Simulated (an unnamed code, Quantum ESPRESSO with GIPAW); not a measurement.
# K2CO3: from the crystal structure to its NMR spectrum, part 2 of 2

The task is to compute NMR shifts of K2CO3 site by site and to simulate its spectra.

Quantum ESPRESSO with GIPAW; PBEsol.

So far. Step 3 (Magnetic response): An axis of order three or more runs through K(1), K(2) and C, so two principal values coincide and the skew is ±1. In this run the largest span is that of O (site symmetry mm2), with principal values -65.4, 51.4 and 153.0 ppm. On O the middle shielded direction lies along its short bond to C.

### Step 4. Quadrupolar couplings

Level of this step: DFT, PBEsol, plane-wave PAW, default files, scalar-relativistic, field gradients (unnamed code).

17O and 39K have a quadrupole moment, which couples to the field gradient and broadens the lines. The gradient is a property of the ground-state density and needs no response; it is taken from a second code that counts the whole PAW charge. C_Q = eQV_zz/h, with Q = -0.02558 barn for 17O, 0.0603 barn for 39K.

This step: DFT, PBEsol, plane-wave PAW, default files (PAW set soft_2), scalar-relativistic, field gradients (unnamed code), on the same atoms.

File input.yaml:

```yaml
crystal:
  lattice:
    - [5.7421280225, 0.0, 0.0]
    - [-2.8710640113, 4.9728287393, 0.0]
    - [0.0, 0.0, 6.81586195]
  atoms:
    - { symbol: K, position: [0.0, 0.0, 0.0] }
    - { symbol: K, position: [0.0, 0.0, 0.5] }
    - { symbol: K, position: [0.33333333, 0.66666667, 0.25] }
    - { symbol: K, position: [0.66666667, 0.33333333, 0.75] }
    - { symbol: O, position: [0.7972090158, 0.2027909842, 0.25] }
    - { symbol: O, position: [0.2027909842, 0.4055819684, 0.75] }
    - { symbol: O, position: [0.2027909842, 0.7972090158, 0.75] }
    - { symbol: O, position: [0.7972090158, 0.5944180316, 0.25] }
    - { symbol: O, position: [0.4055819684, 0.2027909842, 0.25] }
    - { symbol: O, position: [0.5944180316, 0.7972090158, 0.75] }
    - { symbol: C, position: [0.66666667, 0.33333333, 0.25] }
    - { symbol: C, position: [0.33333333, 0.66666667, 0.75] }
kpoints:
  mp_grid: { grid: [5, 5, 4] }
scf:
  occupations: { method: fixed }
hamiltonian:
  xc: pbesol
  pseudopotentials: { kind: paw, frozen_core: stored }
output:
  forces: false
  stress: false
  efg: { quadrupole_moments_barn: { K: 0.0603, O: -0.02558 } }
  write_density: true
  write_potential: true
  elf: true
  volumetric_format: npy
```

The run is started by

```console
$ dft run input.yaml --threads 4 --pin off --max-ram 8192MiB --backend cpu --events-out ev --progress --plain --runs-dir out
```

The program printed:

```text
[... set-up, SCF cycles and energies left out ...]
--- PAW observables at the nuclei: V_zz in 10²¹ V/m², potentials from the cell's mean, atoms counted from 1 ---
  atom   1  K  V_zz =    -0.394105   η = 0.0000   by run symmetry: allowed   C_q = -0.5746 MHz
  atom   2  K  V_zz =    -0.394105   η = 0.0000   by run symmetry: allowed   C_q = -0.5746 MHz
  atom   3  K  V_zz =    +4.020894   η = 0.0000   by run symmetry: allowed   C_q = +5.8627 MHz
  atom   4  K  V_zz =    +4.020894   η = 0.0000   by run symmetry: allowed   C_q = +5.8627 MHz
  atom   5  O  V_zz =   -11.679379   η = 0.9939   by run symmetry: allowed   C_q = +7.2239 MHz
  atom   6  O  V_zz =   -11.679379   η = 0.9939   by run symmetry: allowed   C_q = +7.2239 MHz
  atom   7  O  V_zz =   -11.679379   η = 0.9939   by run symmetry: allowed   C_q = +7.2239 MHz
  atom   8  O  V_zz =   -11.679379   η = 0.9939   by run symmetry: allowed   C_q = +7.2239 MHz
  atom   9  O  V_zz =   -11.679379   η = 0.9939   by run symmetry: allowed   C_q = +7.2239 MHz
  atom  10  O  V_zz =   -11.679379   η = 0.9939   by run symmetry: allowed   C_q = +7.2239 MHz
  atom  11  C  V_zz =    +2.630079   η = 0.0000   by run symmetry: allowed
  atom  12  C  V_zz =    +2.630079   η = 0.0000   by run symmetry: allowed
--- Band table (eV; the first three rows and the last of 15) ---
  k-point 0: bands = ["-24.8550", "-24.8468", "-24.2314", "-24.1538", "-17.6056", "-17.5994", "-14.4782", "-14.4782", "-14.4551", "-14.4551", "-8.5776", "-8.5150", "-8.4522", "-8.4522", "-8.4096", "-8.4096", "-8.3712", "-7.8107", "-7.8107", "-7.8013", "-7.8013", "-7.5267", "-3.7821", "-3.2002", "-1.9198", "-1.9179", "-1.9179", "-1.6562", "-1.6562", "-1.5935", "2.0734", "2.0734", "2.1883", "2.1883", "2.2743", "2.2743", "2.4046", "2.4046", "3.8224", "3.8983", "7.3727", "8.9616", "9.6289", "10.3300", "10.3300", "10.8273", "11.1583", "11.1583", "11.2282", "11.2619", "12.0218", "12.0713"]
  k-point 1: bands = ["-24.8538", "-24.8479", "-24.2202", "-24.1654", "-17.6050", "-17.6006", "-14.4748", "-14.4748", "-14.4585", "-14.4585", "-8.5664", "-8.5194", "-8.4472", "-8.4472", "-8.4172", "-8.4172", "-8.2576", "-7.8086", "-7.8086", "-7.8019", "-7.8019", "-7.6667", "-3.6849", "-3.2787", "-1.8923", "-1.8797", "-1.8797", "-1.6946", "-1.6946", "-1.6663", "2.0723", "2.0723", "2.1335", "2.1335", "2.3371", "2.3371", "2.4088", "2.4088", "3.8330", "3.8866", "7.7538", "8.9036", "9.5377", "10.4007", "10.4007", "10.4260", "11.0912", "11.0912", "11.1699", "11.7639", "11.7895", "11.7895"]
  k-point 2: bands = ["-24.8508", "-24.8508", "-24.1930", "-24.1930", "-17.6031", "-17.6031", "-14.4666", "-14.4666", "-14.4666", "-14.4666", "-8.5384", "-8.5384", "-8.4335", "-8.4335", "-8.4335", "-8.4335", "-7.9759", "-7.9759", "-7.8045", "-7.8045", "-7.8045", "-7.8045", "-3.4724", "-3.4724", "-1.8019", "-1.8019", "-1.7870", "-1.7870", "-1.7870", "-1.7870", "2.0856", "2.0856", "2.0856", "2.0856", "2.3962", "2.3962", "2.3962", "2.3962", "3.8597", "3.8597", "8.5765", "8.5765", "9.5605", "9.5605", "10.6832", "10.6832", "10.6832", "10.6832", "11.8035", "11.8035", "11.8035", "11.8035"]
  k-point 14: bands = ["-24.8480", "-24.8480", "-24.1939", "-24.1939", "-17.6127", "-17.6127", "-14.4934", "-14.4934", "-14.4680", "-14.4680", "-8.5468", "-8.5468", "-8.3981", "-8.3981", "-8.3610", "-8.3610", "-7.8760", "-7.8760", "-7.8504", "-7.8504", "-7.8168", "-7.8168", "-3.3605", "-3.3605", "-1.8911", "-1.8911", "-1.8566", "-1.8566", "-1.6845", "-1.6845", "1.7440", "1.7440", "2.0555", "2.0555", "2.2936", "2.2936", "2.3101", "2.3101", "3.5432", "3.5432", "9.3437", "9.3437", "10.0889", "10.0889", "10.2964", "10.2964", "10.9736", "10.9736", "11.6413", "11.6413", "12.0890", "12.0890"]

[the lines on potentials at the nuclei are left out]
```

Wall time 3.2 s (4 threads of Arm Neoverse V1, shared host); peak memory 0.56 GiB.

Among nuclei of half-integer spin the second-order effect is largest for 39K on K(2) (spin 3/2, C_Q 5.86 MHz): at 9.4 T it moves the centre of gravity of the MAS line by -2457 ppm from δ_iso, and by a quarter of that at twice the field, by δ_Q = −(3/40)(C_Q/ν0)²(1 + η²/3)[I(I+1) − 3/4]/[I²(2I−1)²] × 10⁶ ppm with ν0 = 18.7 MHz. A line so broad is out of reach of MAS and is recorded static.

### Step 5. Sites, surroundings and shifts

A shielding is counted from the bare nucleus and a shift from a reference compound, with the opposite sign. Here the reference is a mean over several measured solids, with the slope held at one.

Shifts follow from reference lines fitted to measured solids with this functional and these files. 13C: δ = (162.2 − σ), zero at TMS, fitted to 6 measured values, from C, KHCO3, Li2CO3, MgCO3, Na2CO3 and SiC, with a scatter of 0.77 ppm r.m.s., on σ without the shape term. Kinds of site that fitted badly were split off after the misses were seen, so the scatter is that of the points kept.

Covalently bonded atoms count as neighbours within 1.18 times the sum of their radii. Otherwise a cation's neighbours lie within 1.2 times its shortest bond (1.3 for large cations, each anion's radius taken off where they differ), and an anion's are the cations that count it.

```
site  atom no.  atoms in cell  surroundings     bonds (Å)  δ_iso (ppm)  C_Q (MHz)   η_Q
K(1)         1              2           KO6         2.640            -      -0.57  0.00
K(2)         3              2          KO12  2.89 to 3.65            -       5.86  0.00
   O         5              6  bound to CK6  1.30 to 3.65            -       7.22  0.99
   C        11              2           CO3         1.298        169.6          -     -
```

By surroundings the K shieldings are 6-coordinate: 1147.6; 12-coordinate: 1203.2 ppm.

Simulated spectrum, 13C MAS at 40 kHz, 9.4 T (100.7 MHz), lines broadened by 0.8 ppm; rigid lattice, with dipolar and J couplings left out: a single narrow line at 169.6 ppm.

Simulated spectrum: 17O fast MAS, 9.4 T (54.3 MHz), central transition to second order, lines broadened by 4.4 ppm; the axis counts ppm from the isotropic position of O, as −Δσ; rigid lattice, with dipolar and J couplings and satellite transitions left out.

offset (ppm), intensity and a bar:
```
       30       0.00 
       19       0.00 
        7       0.00 
       -4       0.18 #####
      -15       0.19 ######
      -26       0.21 ######
      -38       0.22 ######
      -48       0.23 #######
      -60       0.24 #######
      -71       0.26 ########
      -82       0.28 ########
      -93       0.30 #########
     -105       0.34 ##########
     -116       0.38 ###########
     -127       0.44 #############
     -138       0.55 #################
     -150       0.95 #############################
     -152       1.00 ##############################
     -160       0.66 ####################
     -172       0.52 ################
     -183       0.23 #######
     -194       0.20 ######
     -205       0.19 ######
     -217       0.17 #####
     -228       0.16 #####
     -239       0.16 #####
     -250       0.14 ####
     -262       0.14 ####
     -272       0.13 ####
     -284       0.13 ####
     -295       0.12 ####
     -306       0.11 ###
     -317       0.00 
     -329       0.00 
     -339       0.00
```

Most prominent maxima (ppm: height): -152: 1.00.

Simulated spectrum: 39K static powder, 14.1 T (28.0 MHz), central transition to second order, lines broadened by 113 ppm; the axis counts ppm from the isotropic position of K(2), as −Δσ; rigid lattice, with dipolar and J couplings and satellite transitions left out.

(offset (ppm), intensity): (2718, 0.00), (2500, 0.00), (2281, 0.00), (2063, 0.04), (1996, 0.07), (1862, 0.04), (1644, 0.03), (1426, 0.02), (1224, 0.02), (1006, 0.02), (788, 0.02), (586, 0.02), (368, 0.02), (150, 0.19), (49, 1.00), (-68, 0.15), (-269, 0.03), (-488, 0.02), (-706, 0.02), (-907, 0.02), (-1125, 0.02), (-1344, 0.02), (-1545, 0.02), (-1763, 0.02), (-1981, 0.02), (-2199, 0.02), (-2401, 0.02), (-2619, 0.02), (-2837, 0.03), (-3039, 0.03), (-3257, 0.04), (-3475, 0.06), (-3592, 0.10), (-3676, 0.04), (-3894, 0.00), (-4113, 0.00), (-4314, 0.00)

Most prominent maxima (ppm: height): 49: 1.00.

### Step 6. What the settings change

Each row names what was changed: the structure as given shows what the relaxation did.

Changes of σ_iso (ppm) against the run above (PBEsol, cutoffs 55 and 330 Ry, mesh 5×5×4).

```
               run  f-sum miss  K(1)  K(2)     O     C
structure as given      0.0068  +0.6  +0.2  +2.4  +0.9
```

### Step 7. Summary of results

```json
{
  "13C shift": "169.6 ppm",
  "17O shielding without shape term": "46.3 ppm",
  "17O size of C_Q": "7.22 MHz",
  "39K shielding without shape term": "1147.6, 1203.2 ppm",
  "39K size of C_Q": "0.57, 5.86 MHz"
}
```

In words: 13C has one site (CO3), with isotropic shift 169.6 ppm. A finer mesh and a higher cutoff were not carried through on these files. In PBE checks against another PAW code, field gradients made this way came out (cores as stored) 4 to 9 % larger on O (three silicas and corundum) and 6 % smaller on Al (corundum alone). This build of gipaw.x prints that it is not audited and that its numbers are no references by themselves. It also reports spline_ps as false although the input sets it; why was not traced. The field gradients use PAW files made for PBE.

[Banner, clock, file and message-heading lines were taken out of the pw.x and gipaw.x logs.]

[Logs are printed without paths, hosts, clocks, repeated set-up lines and the standing remarks that a program may print on its own settings, such as how far it seeks lower states.]

[Hosts, paths, dates, database ids (printed as entryN), source tags and the programs' standing remarks are cut or masked in the printed files.]

[Where no reference line passes its bar on scatter, no shift is given, so a measured shift of this compound may stand uncompared.]

[This study's Quantum ESPRESSO runs used a patched development version (8.0dev).]
